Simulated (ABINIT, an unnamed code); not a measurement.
# BaO2 (I4/mmm): G0W0 on several meshes in ABINIT, part 2 of 2

How does the mesh move the gap of BaO2 (I4/mmm)?

ABINIT 10.8.3; LDA and many-body steps on it, plane waves. Known limits of the many-body steps: not at the basis limit; no spin-orbit coupling.

So far. Step 4 (4×4×4): The gap on the mesh goes from 2.00 eV to 3.85 eV, a correction of +1.85 eV. Step 5 (Empty states on the mesh, 6×6×6 mesh, 60 bands): On this mesh the gap is 1.995 eV.

## (6) Screening, 6×6×6 mesh, 56 bands, screening to 114.3 eV

This step: RPA screening on LDA, plane waves, norm-conserving pseudopotentials.

The input, run.abi:

```
acell 3*1.0 Angstrom
rprim 
  -1.900800000000 1.900800000000 3.389300000000
  1.900800000000 -1.900800000000 3.389300000000
  1.900800000000 1.900800000000 -3.389300000000
ntypat 2
znucl 56 8
natom 3
typat 1 2 2
xred 
  0.000000000000 0.000000000000 0.000000000000
  0.390700000000 0.390700000000 0.000000000000
  0.609300000000 0.609300000000 0.000000000000
pp_dirpath "pseudos"
pseudos "Ba.upf, O.upf"
ecut 36
ngkpt 6 6 6
nshiftk 1
shiftk 0 0 0
kptopt 1
chksymbreak 0
istwfk *1
occopt 1
irdwfk 1
optdriver 3
nband 56
ecuteps 4.2
inclvkb 2
awtr 1
symchi 1
indata_prefix "in"
outdata_prefix "out"
tmpdata_prefix "tmp"
```

Launch:

```bash
OMP_NUM_THREADS=1 mpirun -n 4 abinit run.abi > log
```

Numbers of over 12 decimals in the logs are rounded to 6 here.

The program printed:

```text
.Version 10.8.3 of ABINIT. v10.8.2 released Aug 2026.

 Symmetries : space group I4/m m m (#139); Bravais tI (body-center tetrag.)
[... echo of the input left out ...]
== DATASET  1 ==================================================================
-   mpi_nproc: 4, omp_nthreads: 1 (-1 if OMP is not activated)

--- !DatasetInfo
iteration_state: {dtset: 1, }
dimensions: {natom: 3, nkpt: 30, mband: 56, nsppol: 1, nspinor: 1, nspden: 1, mpw: 3438, }
cutoff_energies: {ecut:  36.0, pawecutdg:  -1.0, }
electrons: {nelect:   2.20000000E+01, charge:   0.00000000E+00, occopt:   1.00000000E+00, tsmear:   1.00000000E-02, }

 SCREENING: Calculation of the susceptibility and dielectric matrices

 Based on a program developped by R.W. Godby, V. Olevano, G. Onida, and L. Reining.
 Incorporated in ABINIT by V. Olevano, G.-M. Rignanese, and M. Torrent.
.Using double precision arithmetic ; gwpc =  8

[... cell and pseudopotentials left out ...]
--------------------------------------------------------------------------------

 ==== K-mesh for the wavefunctions ====
 Number of points in the irreducible wedge :    30
[... list of points left out ...]
 Together with 16 symmetry operations and time-reversal symmetry
 yields   216 points in the full Brillouin Zone.

 ==== Q-mesh for the screening function ====
 Number of points in the irreducible wedge :    30
[... list of points left out ...]
 Together with 16 symmetry operations and time-reversal symmetry
 yields   216 points in the full Brillouin Zone.

 setmesh: FFT mesh size selected  =    45x   45x   45
          total number of points  =        91125

 vcoul_init : cutoff-mode = AUXILIARY_FUNCTION
 q-points for optical limit:   1
     1)      0.000010    0.000020    0.000030

- screening: taking advantage of time-reversal symmetry
- Maximum band index for partially occupied states nbvw = 11
- Remaining bands to be divided among processors   nbcw = 45
- Number of bands treated by each node ~11

 Number of electrons calculated from density =   22.0000; Expected =   22.0000
 average of density, n =  0.066555
 r_s =    1.5308
 omega_plasma =   24.8855 [eV]

 calculating chi0 at frequencies [eV] :
  1    0.000000E+00    0.000000E+00
  2    0.000000E+00    2.488555E+01

--------------------------------------------------------------------------------
  q-point number  1        q = ( 0.000000, 0.000000, 0.000000) [r.l.u.]
--------------------------------------------------------------------------------
[... chi0 elements left out ...]
 For q-point:  0.000010 0.000020 0.000030
  dielectric constant =   3.4278
  dielectric constant without local fields =   3.7838

  Average fulfillment of the sum rule on Im[epsilon] for q-point    1 :     55.44  [%]
[... wings left out ...]
  q-point number  2        q = ( 0.166667, 0.000000, 0.000000) [r.l.u.]
--------------------------------------------------------------------------------
[... chi0 elements left out ...]
  Average fulfillment of the sum rule on Im[epsilon] for q-point    2 :     78.30  [%]

 [... 28 further q-points ...]
```

This step gave:

```yaml
eps_infinity_with_local_fields_on_this_mesh_along_the_program_s_q_direction: 3.428
the_same_without_local_fields: 3.784
plasma_frequency: 24.89 eV
plane_waves_in_the_screening_matrix: 129
```

## (7) 6×6×6

This step: G0W0 on LDA, plane waves, norm-conserving pseudopotentials.

run.abi: that of step 6 with these lines changed.

```diff
@@ -24,8 +24,17 @@
 irdwfk 1
-optdriver 3
+optdriver 4
 nband 56
+gwcalctyp 0
+ecutsigx 36
+symsigma 1
+nkptgw 2
+kptgw 
+  0.5000000000 0.5000000000 0.5000000000
+  0.0000000000 0.0000000000 0.0000000000
+bdgw 
+  10 13
+  10 13
 ecuteps 4.2
-inclvkb 2
-awtr 1
-symchi 1
+irdscr 1
+ppmodel 1
 indata_prefix "in"
```

The program printed:

```text
.Version 10.8.3 of ABINIT. v10.8.2 released Aug 2026.

 Symmetries : space group I4/m m m (#139); Bravais tI (body-center tetrag.)
[... echo of the input left out ...]
== DATASET  1 ==================================================================
-   mpi_nproc: 4, omp_nthreads: 1 (-1 if OMP is not activated)

--- !DatasetInfo
iteration_state: {dtset: 1, }
dimensions: {natom: 3, nkpt: 30, mband: 56, nsppol: 1, nspinor: 1, nspden: 1, mpw: 3438, }
cutoff_energies: {ecut:  36.0, pawecutdg:  -1.0, }
electrons: {nelect:   2.20000000E+01, charge:   0.00000000E+00, occopt:   1.00000000E+00, tsmear:   1.00000000E-02, }

 SIGMA: Calculation of the GW corrections

 Based on a program developped by R.W. Godby, V. Olevano, G. Onida, and L. Reining.
 Incorporated in ABINIT by V. Olevano, G.-M. Rignanese, and M. Torrent.
.Using double precision arithmetic ; gwpc =  8

[... cell and pseudopotentials left out ...]
--------------------------------------------------------------------------------

 ==== K-mesh for the wavefunctions ====
 Number of points in the irreducible wedge :    30
[... list of points left out ...]
 Together with 16 symmetry operations and time-reversal symmetry
 yields   216 points in the full Brillouin Zone.

 ==== Q-mesh for screening function ====
 Number of points in the irreducible wedge :    30
[... list of points left out ...]
 Together with 16 symmetry operations and time-reversal symmetry
 yields   216 points in the full Brillouin Zone.

 vcoul_init : cutoff-mode = AUXILIARY_FUNCTION
 q-points for optical limit:   1
     1)      0.000010    0.000020    0.000030
 setmesh: FFT mesh size selected  =    72x   72x   72
          total number of points  =       373248

 Number of electrons calculated from density =   22.0000; Expected =   22.0000
[...]
number of omega for Sigma on real axis              0
 max omega for Sigma on real axis  [eV]           0.00
 zcut for avoiding poles [eV]                     0.10

 EPSILON^-1 parameters (SCR file):
 dimension of the eps^-1 matrix on file            129
 dimension of the eps^-1 matrix used               129
 number of plane-waves for wavefunctions          3385
 number of bands                                    56
 number of q-points in IBZ                          30
 number of frequencies                               2
 number of real frequencies                          1
 number of imag frequencies                          1

 matrix elements of self-energy operator (all in [eV])

 Perturbative Calculation

--- !SelfEnergy_ee
iteration_state: {dtset: 1, }
kpoint     : [   0.500,    0.500,    0.500, ]
spin       : 1
KS_gap     :    1.995
QP_gap     :    3.861
Delta_QP_KS:    1.866
data: !SigmaeeData |
     Band     E0 <VxcDFT>   SigX SigC(E0)      Z dSigC/dE  Sig(E)    E-E0       E
       10   5.349 -19.886 -25.710   5.007   0.783  -0.278 -20.526  -0.639   4.709
       11   5.349 -19.886 -25.710   5.007   0.783  -0.278 -20.526  -0.639   4.709
       12   7.344  -9.381  -4.487  -3.470   0.861  -0.161  -8.154   1.226   8.570
[...]
--- !SelfEnergy_ee
iteration_state: {dtset: 1, }
kpoint     : [   0.000,    0.000,    0.000, ]
spin       : 1
KS_gap     :    4.392
QP_gap     :    6.598
Delta_QP_KS:    2.206
data: !SigmaeeData |
     Band     E0 <VxcDFT>   SigX SigC(E0)      Z dSigC/dE  Sig(E)    E-E0       E
[...]
12   8.538  -9.924  -4.727  -3.596   0.859  -0.165  -8.550   1.374   9.912
       13   9.789 -10.366  -5.199  -3.613   0.856  -0.168  -9.036   1.330  11.120

== END DATASET(S) ==============================================================
================================================================================

 -outvars: echo values of variables after computation  --------
           etotal      0.0000000000E+00
            nband          56
             nkpt          30
          spgroup         139
 [... the other variables as echoed above ...]

 Calculation completed.
```

This step gave:

```yaml
g0w0_gap_on_the_points_computed: 3.861 eV
starting_gap_on_the_mesh: 1.995 eV
k_of_the_valence_top: 0.5, 0.5, 0.5
k_of_the_conduction_bottom: 0.5, 0.5, 0.5
z_at_the_valence_top: 0.783
z_at_the_conduction_bottom: 0.861
least_direct_g0w0_gap_on_the_computed_points: 3.861 eV
```

Against G0W0 in ABINIT (4×4×4 mesh, 56 bands, screening to 114.3 eV, Godby-Needs plasmon pole), the gap moves by +0.013 eV.

## (8) The runs together

```csv
run,mesh,bands,screening cutoff (eV),DFT gap (eV),gap on the mesh (eV),direct (eV),ε∞ used
4×4×4,4×4×4,56,114.3,1.995,3.848,3.848,3.45
6×6×6,6×6×6,56,114.3,1.995,3.861,3.861,3.43
```

## (9) Outcome

```json
{"4×4×4": "3.848 eV", "6×6×6": "3.861 eV", "known limits": "not at the basis limit; no spin-orbit coupling"}
```

In words: 6×6×6: +0.013 eV against 4×4×4. Bands and cutoff are finite, so the gap is not at the basis limit. The miss can reach some tenths of an eV and take either sign; the mesh is an error of its own. In the G0W0 runs levels were corrected at 2 k points alone, so a gap called «on the mesh» is the least over those, and an edge elsewhere would be missed. The many-body steps are scalar-relativistic: spin-orbit coupling is not in them.

[Paths, hosts, dates, memory and timing lines, banners, echoed tables and standing remarks are left out of the program output.]

[Logs are printed without paths, hosts, clocks, repeated set-up lines and the standing remarks that a program may print on its own settings, such as how far it seeks lower states.]

[Runs of the session that timed out or met a known fault of the program may be left out.]

[Hosts, paths, dates, database ids (printed as entryN), source tags and the programs' standing remarks are cut or masked in the printed files.]

[G0W0 gaps are taken among the corrected bands and points alone; a level outside them can change the order at an edge.]

[Where the unnamed code stands beside ABINIT at settings called matched, ABINIT's density can come from a denser mesh and the files from another edition; pairs whose starting gaps differed by over 0.03 eV were left out, so agreement reads better than it is.]
